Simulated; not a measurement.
# ZnO (zincite): band edges against volume

How does the volume move the gap of ZnO (zincite)?

Main program and level: unnamed code; DFT PBE, scalar-relativistic, plane waves, PAW.

Report form: the programs' logs are mostly left out.

## Step 1: Set-up

The structure is hexagonal, space group P6_3mc (No. 186). The conventional cell has a = 3.249 Å, b = 3.249 Å, c = 5.206 Å, α = 90.00°, β = 90.00°, γ = 120.00°. Zn has 4 O at 1.97 to 1.98 Å nearest. Nearest to O lie 4 Zn at 1.97 to 1.98 Å. Farther neighbours and most contacts between anions are not listed.

As a file:

```cif
data_structure
_symmetry_space_group_name_H-M 'P 1'
_symmetry_Int_Tables_number 1
_cell_length_a 3.2493
_cell_length_b 3.2493
_cell_length_c 5.2057
_cell_angle_alpha 90.000
_cell_angle_beta 90.000
_cell_angle_gamma 120.000
_cell_volume 47.60
loop_
_atom_site_label
_atom_site_type_symbol
_atom_site_fract_x
_atom_site_fract_y
_atom_site_fract_z
_atom_site_occupancy
Zn1 Zn 0.33333 0.66667 0.50000 1
Zn2 Zn 0.66667 0.33333 0.00000 1
O3 O 0.66667 0.33333 0.37901 1
O4 O 0.33333 0.66667 0.87901 1
```

## Step 2: Run at the given cell

The cell keeps its given size, so that the results do not carry the functional's error in volume. The ions relax in it.

Input file input.yaml:

```yaml
crystal:
  lattice:
    - [3.249308, 0.0, 0.0]
    - [-1.624654, 2.813983, 0.0]
    - [0.0, 0.0, 5.205709]
  atoms:
    - { symbol: Zn, position: [0.333333, 0.666667, 0.5] }
    - { symbol: Zn, position: [0.666667, 0.333333, 0.0] }
    - { symbol: O, position: [0.666667, 0.333333, 0.37901] }
    - { symbol: O, position: [0.333333, 0.666667, 0.87901] }
kpoints:
  mp_grid: { grid: [9, 9, 6] }
hamiltonian:
  xc: pbe
scf:
  occupations: { method: gaussian, width: 0.02 }
output:
  forces: true
  stress: true
  eigenvalues: true
  populations: true
relax:
  adjacent_minimum: "off"
  f_tol: 0.001
  max_steps: 60
```

Launch:

```console
$ dft run input.yaml --threads 4 --pin off --max-ram 8192MiB --backend cpu --events-out ev --progress --plain --runs-dir out
```

It took 6.2 s on 4 threads of Arm Neoverse V1, shared host; peak memory 0.41 GiB; 23 s of CPU time.

The steps of the relaxation:

```csv
step,energy less that of the first step (eV),largest force component (eV/Å)
1,0.0000,0.0698
2,-0.0002,0.0563
3,-0.0007,0.0023
4,-0.0007,0.0024
5,-0.0007,0.0001
```

The run keeps the 12 symmetry operations that it works with, so distortions that break them were not tested.

The relaxed structure:

```xyz
4
Lattice="3.2493 0.0000 0.0000 -1.6247 2.8140 0.0000 0.0000 0.0000 5.2057" Properties=species:S:1:pos:R:3 pbc="T T T"
Zn    0.0000    1.8760    2.5976
Zn    1.6247    0.9380   -0.0053
O     1.6247    0.9380    1.9783
O     0.0000    1.8760    4.5812
```

Numbers from this step:

- free energy: -7773.6672 eV
- pressure: 4.901 GPa
- energy per atom: -1943.4168 eV
- volume per atom: 11.90 Å³
- VBM k: 0, 0, 0
- CBM k: 0, 0, 0
- gap on the ground-state mesh: 0.8035 eV
- direct gap on the ground-state mesh: 0.8035 eV

First to last step the energy falls by 0.001 eV; the largest move, 0.005 Å, is that of Zn1 and 3 other atoms alike.

## Step 3: Another volume, V/V0 1.06

The geometry is relaxed under the constraints or the target pressure that the input names.

The next volume of the series.

The cell differs from the one that the last finished run ended in (a 3.249 → 3.313 Å, b 3.249 → 3.313 Å, c 5.206 → 5.308 Å).

Input file input.yaml:

```yaml
crystal:
  lattice:
    - [3.3130359403, 0.0, 0.0]
    - [-1.6565179701, 2.8691732879, 0.0]
    - [0.0, 0.0, 5.3078076462]
  atoms:
    - { symbol: Zn, position: [0.3333333333, 0.6666666667, 0.4989844644] }
    - { symbol: Zn, position: [0.6666666667, 0.3333333333, -0.0010155356] }
    - { symbol: O, position: [0.6666666667, 0.3333333333, 0.3800255356] }
    - { symbol: O, position: [0.3333333333, 0.6666666667, 0.8800255356] }
kpoints:
  mp_grid: { grid: [9, 9, 6] }
hamiltonian:
  xc: pbe
scf:
  occupations: { method: gaussian, width: 0.02 }
output:
  forces: true
  stress: true
  eigenvalues: true
relax:
  adjacent_minimum: "off"
  f_tol: 0.001
  max_steps: 60
  cell: { stress_tol: 0.02, fix: [volume] }
```

It took 10 s on 4 threads; peak memory 0.41 GiB; 38 s of CPU time.

Step by step:

```csv
step,energy less that of the first step (eV),largest force component (eV/Å),pressure (GPa),volume (Å³)
1,0.0000,0.0056,-2.83,50.45
2,-0.0005,0.0083,-2.83,50.45
3,-0.0006,0.0073,-2.82,50.45
4,-0.0006,0.0010,-2.82,50.45
5*,-0.0005,0.0009,-2.82,50.45
6,-0.0005,0.0000,-2.82,50.45
7*,-0.0005,0.0000,-2.82,50.45
```

Relaxation steps marked * repeat the geometry before them on a plane-wave basis chosen anew for their cell, so energy and pressure can jump there.

Forces are held to the 12 operations that the run works with; a distortion that breaks them can't arise in this run.

| conventional cell, symmetrised | before | after | change |
| --- | --- | --- | --- |
| a (Å) | 3.313 | 3.305 | -0.3 % |
| b (Å) | 3.313 | 3.305 | -0.3 % |
| c (Å) | 5.308 | 5.335 | +0.5 % |
| volume (Å³/atom) | 12.61 | 12.61 | +0.0 % |

Final coordinates:

```xyz
4
Lattice="3.3046 0.0000 0.0000 -1.6523 2.8619 0.0000 0.0000 0.0000 5.3348" Properties=species:S:1:pos:R:3 pbc="T T T"
Zn    0.0000    1.9079    2.6672
Zn    1.6523    0.9540   -0.0002
O     1.6523    0.9540    2.0221
O     0.0000    1.9079    4.6895
```

## Step 4: Bands over the whole zone, V/V0 1.06

Transport needs the bands over the whole zone. They are solved at fixed density on 18×18×8 points, with empty bands.

Input file input.yaml:

```yaml
crystal:
  lattice:
    - [3.3046487679, 0.0, 0.0]
    - [-1.6523243839, 2.8619097836, 0.0]
    - [0.0, 0.0, 5.3347841833]
  atoms:
    - { symbol: Zn, position: [0.3333333333, 0.6666666667, 0.4999601466] }
    - { symbol: Zn, position: [0.6666666667, 0.3333333333, -3.98534e-05] }
    - { symbol: O, position: [0.6666666667, 0.3333333333, 0.3790498534] }
    - { symbol: O, position: [0.3333333333, 0.6666666667, 0.8790498534] }
kpoints:
  mp_grid: { grid: [9, 9, 6] }
  band_path:
    path:
      - [[0.0, 0.0, 0.0], [0.5, 0.0, 0.0], [0.33333333, 0.33333333, 0.0], [0.0, 0.0, 0.0], [0.0, 0.0, 0.5], [0.5, 0.0, 0.5], [0.33333333, 0.33333333, 0.5], [0.0, 0.0, 0.5]]
      - [[0.5, 0.0, 0.5], [0.5, 0.0, 0.0]]
      - [[0.33333333, 0.33333333, 0.5], [0.33333333, 0.33333333, 0.0]]
    npoints: 8
hamiltonian:
  xc: pbe
scf:
  occupations: { method: gaussian, width: 0.01 }
  n_extra_bands: 10
output:
  eigenvalues: true
  boltztrap: { nscf_kmesh: [18, 18, 8] }
checkpoint:
  read: start.run
  write: ck
  compress: false
  write_wavefunctions: false
  write_every: 100000
```

Wall time 7.1 s (4 threads); peak memory 0.38 GiB.

Numbers from this step:

- free energy: -7773.6827 eV
- energy per atom: -1943.4207 eV

The electronic bands at the labelled points (eV, zero at the Fermi level of the run; v1 is the highest filled band, c1 the lowest empty one):

```
    point     v4     v3     v2     v1    c1    c2
        Γ  -1.08  -0.43  -0.35  -0.35  0.35  4.67
  halfway  -2.04  -1.73  -0.82  -0.72  2.78  6.40
        M  -3.01  -2.42  -1.55  -1.12  5.18  6.45
  halfway  -3.27  -2.58  -1.77  -1.47  5.83  6.98
        K  -3.79  -2.14  -2.14  -1.95  7.00  7.00
  halfway  -2.58  -1.95  -0.96  -0.92  3.33  6.76
        Γ  -1.08  -0.43  -0.35  -0.35  0.35  4.67
  halfway  -0.97  -0.97  -0.46  -0.46  1.48  4.17
        A  -0.71  -0.71  -0.71  -0.71  2.96  2.96
  halfway  -1.58  -1.58  -1.21  -1.21  4.27  4.27
        L  -1.73  -1.73  -1.63  -1.63  5.26  5.26
  halfway  -2.33  -2.33  -1.53  -1.53  5.99  5.99
        H  -2.86  -2.86  -1.50  -1.50  7.32  7.32
  halfway  -1.65  -1.65  -1.47  -1.47  4.65  4.65
        A  -0.71  -0.71  -0.71  -0.71  2.96  2.96
jump to L  -1.73  -1.73  -1.63  -1.63  5.26  5.26
  halfway  -2.46  -2.21  -1.41  -1.29  4.99  6.07
        M  -3.01  -2.42  -1.55  -1.12  5.18  6.45
jump to H  -2.86  -2.86  -1.50  -1.50  7.32  7.32
  halfway  -3.55  -2.22  -1.81  -1.81  7.10  7.10
        K  -3.79  -2.14  -2.14  -1.95  7.00  7.00
```

The path shows a direct gap of 0.71 eV (valence top at Γ, conduction bottom at Γ).

## Step 5: Curvature at the band edges, V/V0 1.06

The curvature is taken from levels at small steps around each extremum, in 13 directions and at two step lengths.

input.yaml, the sections that differ from step 4:

```yaml
kpoints:
  mp_grid: { grid: [9, 9, 6] }
output:
  eigenvalues: true
  eigenstates:
    kpoints:
      - [0.0, 0.0, 0.0]
      - [0.004207609, -0.002103805, 0.0]
      - [0.0, 0.003643897, 0.0]
      - [0.0, 0.0, 0.006792458]
      - [0.002975229, 0.001089009, 0.0]
      - [0.002975229, -0.004064239, 0.0]
      - [0.002975229, -0.001487615, 0.004802993]
      - [0.002975229, -0.001487615, -0.004802993]
      [... 98 more points cut here ...]
# crystal, hamiltonian, scf, checkpoint: as in step 4
```

It took 4.5 s on 4 threads; peak memory 0.38 GiB; 17 s of CPU time.

Numbers from this step:

* gap: 0.7093 eV
* least direct gap at the extrema: 0.7093 eV

Principal masses from central differences at 0.008 and 0.03 1/Å; none where several bands meet, where no mass tensor could be fitted or where the gap at the point is too small for a parabola. Band extrema:

| band | point | k1 | k2 | k3 | valleys in the zone | degeneracy | E - E_VBM (eV) | direct gap there (eV) | m1 (m_e) | m2 (m_e) | m3 (m_e) | DOS mass of one valley (m_e) | conductivity mass (m_e) | non-parabolicity (1/eV) |
| --- | --- | --- | --- | --- | --- | --- | --- | --- | --- | --- | --- | --- | --- | --- |
| conduction | Γ | 0 | 0 | 0 | 1 | 1 | 0.7093 | 0.7093 | 0.13 | 0.13 | 0.131 | 0.13 | 0.13 | - |
| valence | Γ | 0 | 0 | 0 | 1 | 2 | 0 | 0.7093 | - | - | - | - | - | - |

Cartesian directions of the cell. Directional masses, by row:

| band | point | branch from the edge | offset from the edge (eV) | m along 100 (m_e) | m along 010 (m_e) | m along 001 (m_e) | m along 110 (m_e) | m along 101 (m_e) | m along 011 (m_e) | m along 111 (m_e) |
| --- | --- | --- | --- | --- | --- | --- | --- | --- | --- | --- |
| conduction | Γ | 1 | 0 | 0.13 | 0.13 | 0.131 | 0.13 | 0.13 | 0.13 | 0.13 |
| valence | Γ | 1 | 0 | 2.74 | 2.74 | 3.04 | 2.74 | 2.88 | 2.88 | 2.83 |
| valence | Γ | 2 | 0 | 0.143 | 0.143 | 3.04 | 0.143 | 0.276 | 0.276 | 0.211 |
| valence | Γ | 3 | 0.0726 | 2.21 | 2.21 | 0.142 | 2.21 | 0.265 | 0.265 | 0.375 |

Band alignment, in eV, zero at the valence-band maximum:

|  | energy (eV) |
| --- | --- |
| conduction Γ | 0.71 |
| valence Γ | 0.00 |
| valence Γ | 0.00 |
| valence Γ | -0.07 |

At V/V0 = 1.06 the gap is 0.71 eV, from Γ to Γ.

## Step 6: Another volume, V/V0 1.03

The cell differs from the one that the last finished run ended in (a 3.305 → 3.281 Å, b 3.305 → 3.281 Å, c 5.335 → 5.257 Å).

Input file input.yaml:

```yaml
crystal:
  lattice:
    - [3.2814812997, 0.0, 0.0]
    - [-1.6407406499, 2.8418461676, 0.0]
    - [0.0, 0.0, 5.2572540255]
  atoms:
    - { symbol: Zn, position: [0.3333333333, 0.6666666667, 0.4989844644] }
    - { symbol: Zn, position: [0.6666666667, 0.3333333333, -0.0010155356] }
    - { symbol: O, position: [0.6666666667, 0.3333333333, 0.3800255356] }
    - { symbol: O, position: [0.3333333333, 0.6666666667, 0.8800255356] }
kpoints:
  mp_grid: { grid: [9, 9, 6] }
hamiltonian:
  xc: pbe
scf:
  occupations: { method: gaussian, width: 0.02 }
output:
  forces: true
  stress: true
  eigenvalues: true
relax:
  adjacent_minimum: "off"
  f_tol: 0.001
  max_steps: 60
  cell: { stress_tol: 0.02, fix: [volume] }
```

Elapsed: 12 s, on 4 threads; peak memory 0.41 GiB.

The steps of the relaxation:

```csv
step,energy less that of the first step (eV),largest force component (eV/Å),pressure (GPa),volume (Å³)
1,0.0000,0.0028,0.73,49.03
2,-0.0004,0.0077,0.74,49.03
3,-0.0005,0.0089,0.74,49.03
4,-0.0005,0.0035,0.74,49.03
5,-0.0006,0.0000,0.74,49.03
6*,-0.0005,0.0001,0.74,49.03
7,-0.0005,0.0000,0.74,49.03
8*,-0.0005,0.0000,0.74,49.03
```

Relaxation steps marked * repeat the geometry before them on a plane-wave basis chosen anew for their cell, so energy and pressure can jump there.

Forces are held to the 12 operations that the run works with; a distortion that breaks them can't arise in this run.

```
conventional cell, symmetrised  before  after  change
                         a (Å)   3.281  3.273  -0.2 %
                         b (Å)   3.281  3.273  -0.2 %
                         c (Å)   5.257  5.283  +0.5 %
              volume (Å³/atom)   12.26  12.26  -0.0 %
```

## Step 7: Bands over the whole zone, V/V0 1.03

Input file input.yaml:

```yaml
crystal:
  lattice:
    - [3.2733622521, 0.0, 0.0]
    - [-1.6366811261, 2.8348148661, 0.0]
    - [0.0, 0.0, 5.2833659115]
  atoms:
    - { symbol: Zn, position: [0.3333333333, 0.6666666667, 0.49995996] }
    - { symbol: Zn, position: [0.6666666667, 0.3333333333, -4.004e-05] }
    - { symbol: O, position: [0.6666666667, 0.3333333333, 0.37905004] }
    - { symbol: O, position: [0.3333333333, 0.6666666667, 0.87905004] }
kpoints:
  mp_grid: { grid: [9, 9, 6] }
  band_path:
    path:
      - [[0.0, 0.0, 0.0], [0.5, 0.0, 0.0], [0.33333333, 0.33333333, 0.0], [0.0, 0.0, 0.0], [0.0, 0.0, 0.5], [0.5, 0.0, 0.5], [0.33333333, 0.33333333, 0.5], [0.0, 0.0, 0.5]]
      - [[0.5, 0.0, 0.5], [0.5, 0.0, 0.0]]
      - [[0.33333333, 0.33333333, 0.5], [0.33333333, 0.33333333, 0.0]]
    npoints: 8
hamiltonian:
  xc: pbe
scf:
  occupations: { method: gaussian, width: 0.01 }
  n_extra_bands: 10
output:
  eigenvalues: true
  boltztrap: { nscf_kmesh: [18, 18, 8] }
checkpoint:
  read: start.run
  write: ck
  compress: false
  write_wavefunctions: false
  write_every: 100000
```

Elapsed: 7.1 s, on 4 threads; peak memory 0.38 GiB.

## Step 8: Effective masses, V/V0 1.03

input.yaml, the sections that differ from step 7:

```yaml
kpoints:
  mp_grid: { grid: [9, 9, 6] }
output:
  eigenvalues: true
  eigenstates:
    kpoints:
      - [0.0, 0.0, 0.0]
      - [0.004167774, -0.002083887, 0.0]
      - [0.0, 0.003609398, 0.0]
      - [0.0, 0.0, 0.00672699]
      - [0.002947061, 0.001078699, 0.0]
      - [0.002947061, -0.004025761, 0.0]
      - [0.002947061, -0.001473531, 0.004756701]
      - [0.002947061, -0.001473531, -0.004756701]
      [... 98 more points cut here ...]
# crystal, hamiltonian, scf, checkpoint: as in step 7
```

The job ended after 4.6 s (4 threads; peak memory 0.38 GiB; 17 s of CPU time).

At V/V0 = 1.03 the gap is 0.75 eV, from Γ to Γ, against 0.71 eV (Γ to Γ) at 1.06.

## Step 9: Another volume, V/V0 0.97

The cell differs from the one that the last finished run ended in (a 3.273 → 3.216 Å, b 3.273 → 3.216 Å, c 5.283 → 5.153 Å).

Input file input.yaml:

```yaml
crystal:
  lattice:
    - [3.2164843071, 0.0, 0.0]
    - [-1.6082421535, 2.7855571208, 0.0]
    - [0.0, 0.0, 5.1531224855]
  atoms:
    - { symbol: Zn, position: [0.3333333333, 0.6666666667, 0.4989844644] }
    - { symbol: Zn, position: [0.6666666667, 0.3333333333, -0.0010155356] }
    - { symbol: O, position: [0.6666666667, 0.3333333333, 0.3800255356] }
    - { symbol: O, position: [0.3333333333, 0.6666666667, 0.8800255356] }
kpoints:
  mp_grid: { grid: [9, 9, 6] }
hamiltonian:
  xc: pbe
scf:
  occupations: { method: gaussian, width: 0.02 }
output:
  forces: true
  stress: true
  eigenvalues: true
relax:
  adjacent_minimum: "off"
  f_tol: 0.001
  max_steps: 60
  cell: { stress_tol: 0.02, fix: [volume] }
```

Wall time 11 s (4 threads); peak memory 0.41 GiB.

Relaxation path:

```csv
step,energy less that of the first step (eV),largest force component (eV/Å),pressure (GPa),volume (Å³)
1,0.0000,0.0025,9.78,46.17
2,-0.0002,0.0060,9.78,46.17
3,-0.0004,0.0112,9.79,46.17
4,-0.0004,0.0043,9.79,46.17
5,-0.0004,0.0000,9.79,46.17
6*,-0.0005,0.0004,9.79,46.17
7,-0.0005,0.0000,9.79,46.17
8*,-0.0004,0.0000,9.79,46.17
```

Relaxation steps marked * repeat the geometry before them on a plane-wave basis chosen anew for their cell, so energy and pressure can jump there.

Forces are held to the 12 operations that the run works with; a distortion that breaks them can't arise in this run.

```
conventional cell, symmetrised  before  after  change
                         a (Å)   3.216  3.209  -0.2 %
                         b (Å)   3.216  3.209  -0.2 %
                         c (Å)   5.153  5.177  +0.5 %
              volume (Å³/atom)   11.54  11.54  +0.0 %
```

The relaxed structure:

```xyz
4
Lattice="3.2089 0.0000 0.0000 -1.6045 2.7790 0.0000 0.0000 0.0000 5.1774" Properties=species:S:1:pos:R:3 pbc="T T T"
Zn    0.0000    1.8527    2.5885
Zn    1.6045    0.9263   -0.0002
O     1.6045    0.9263    1.9625
O     0.0000    1.8527    4.5513
```

## Step 10: Band mesh and path, V/V0 0.97

Input file input.yaml:

```yaml
crystal:
  lattice:
    - [3.2089210945, 0.0, 0.0]
    - [-1.6044605472, 2.7790071866, 0.0]
    - [0.0, 0.0, 5.1774422426]
  atoms:
    - { symbol: Zn, position: [0.3333333333, 0.6666666667, 0.4999557197] }
    - { symbol: Zn, position: [0.6666666667, 0.3333333333, -4.42803e-05] }
    - { symbol: O, position: [0.6666666667, 0.3333333333, 0.3790542803] }
    - { symbol: O, position: [0.3333333333, 0.6666666667, 0.8790542803] }
kpoints:
  mp_grid: { grid: [9, 9, 6] }
  band_path:
    path:
      - [[0.0, 0.0, 0.0], [0.5, 0.0, 0.0], [0.33333333, 0.33333333, 0.0], [0.0, 0.0, 0.0], [0.0, 0.0, 0.5], [0.5, 0.0, 0.5], [0.33333333, 0.33333333, 0.5], [0.0, 0.0, 0.5]]
      - [[0.5, 0.0, 0.5], [0.5, 0.0, 0.0]]
      - [[0.33333333, 0.33333333, 0.5], [0.33333333, 0.33333333, 0.0]]
    npoints: 8
hamiltonian:
  xc: pbe
scf:
  occupations: { method: gaussian, width: 0.01 }
  n_extra_bands: 10
output:
  eigenvalues: true
  boltztrap: { nscf_kmesh: [18, 18, 8] }
checkpoint:
  read: start.run
  write: ck
  compress: false
  write_wavefunctions: false
  write_every: 100000
```

Run time: 7 s. Hardware: 4 threads; peak memory 0.38 GiB.

Electronic bands along the path, in eV, zero at the Fermi level of the run; v1 is the highest filled band, c1 the lowest empty one:

| point | v4 | v3 | v2 | v1 | c1 | c2 |
| --- | --- | --- | --- | --- | --- | --- |
| Γ | -1.25 | -0.52 | -0.42 | -0.42 | 0.42 | 4.94 |
| halfway | -2.14 | -1.98 | -0.96 | -0.83 | 2.90 | 6.79 |
| M | -3.34 | -2.78 | -1.76 | -1.30 | 5.50 | 6.50 |
| halfway | -3.70 | -2.88 | -2.02 | -1.67 | 6.20 | 7.11 |
| K | -3.99 | -2.41 | -2.41 | -2.22 | 7.25 | 7.48 |
| halfway | -2.75 | -2.18 | -1.10 | -1.07 | 3.49 | 7.15 |
| Γ | -1.25 | -0.52 | -0.42 | -0.42 | 0.42 | 4.94 |
| halfway | -1.12 | -1.12 | -0.54 | -0.54 | 1.55 | 4.40 |
| A | -0.83 | -0.83 | -0.83 | -0.83 | 3.11 | 3.11 |
| halfway | -1.79 | -1.79 | -1.39 | -1.39 | 4.44 | 4.44 |
| L | -1.99 | -1.99 | -1.85 | -1.85 | 5.36 | 5.36 |
| halfway | -2.62 | -2.62 | -1.76 | -1.76 | 6.14 | 6.14 |
| H | -3.20 | -3.20 | -1.73 | -1.73 | 7.64 | 7.64 |
| halfway | -1.89 | -1.89 | -1.67 | -1.67 | 4.83 | 4.83 |
| A | -0.83 | -0.83 | -0.83 | -0.83 | 3.11 | 3.11 |
| jump to L | -1.99 | -1.99 | -1.85 | -1.85 | 5.36 | 5.36 |
| halfway | -2.74 | -2.53 | -1.61 | -1.50 | 5.16 | 6.14 |
| M | -3.34 | -2.78 | -1.76 | -1.30 | 5.50 | 6.50 |
| jump to H | -3.20 | -3.20 | -1.73 | -1.73 | 7.64 | 7.64 |
| halfway | -3.91 | -2.51 | -2.06 | -2.06 | 7.40 | 7.55 |
| K | -3.99 | -2.41 | -2.41 | -2.22 | 7.25 | 7.48 |

On this path the gap is direct, 0.84 eV, with the valence top at Γ and the conduction bottom at Γ.

## Step 11: Curvature at the band edges, V/V0 0.97

input.yaml, the sections that differ from step 10:

```yaml
kpoints:
  mp_grid: { grid: [9, 9, 6] }
output:
  eigenvalues: true
  eigenstates:
    kpoints:
      - [0.0, 0.0, 0.0]
      - [0.004085725, -0.002042863, 0.0]
      - [0.0, 0.003538342, 0.0]
      - [0.0, 0.0, 0.006592124]
      - [0.002889044, 0.001057464, 0.0]
      - [0.002889044, -0.003946508, 0.0]
      - [0.002889044, -0.001444522, 0.004661336]
      - [0.002889044, -0.001444522, -0.004661336]
      [... 98 more points cut here ...]
# crystal, hamiltonian, scf, checkpoint: as in step 10
```

The job ended after 4.3 s (4 threads; peak memory 0.38 GiB).

At V/V0 = 0.97 the gap is 0.84 eV, from Γ to Γ, against 0.75 eV (Γ to Γ) at 1.03.

(Continued in part 2 of 2.)

[Launcher and loader lines and one remark on files are left out of these logs.]

[Logs are printed without paths, hosts, clocks, repeated set-up lines and the standing remarks that a program may print on its own settings, such as how far it seeks lower states.]

[Hosts, paths, dates, database ids (printed as entryN), source tags and the programs' standing remarks are cut or masked in the printed files.]
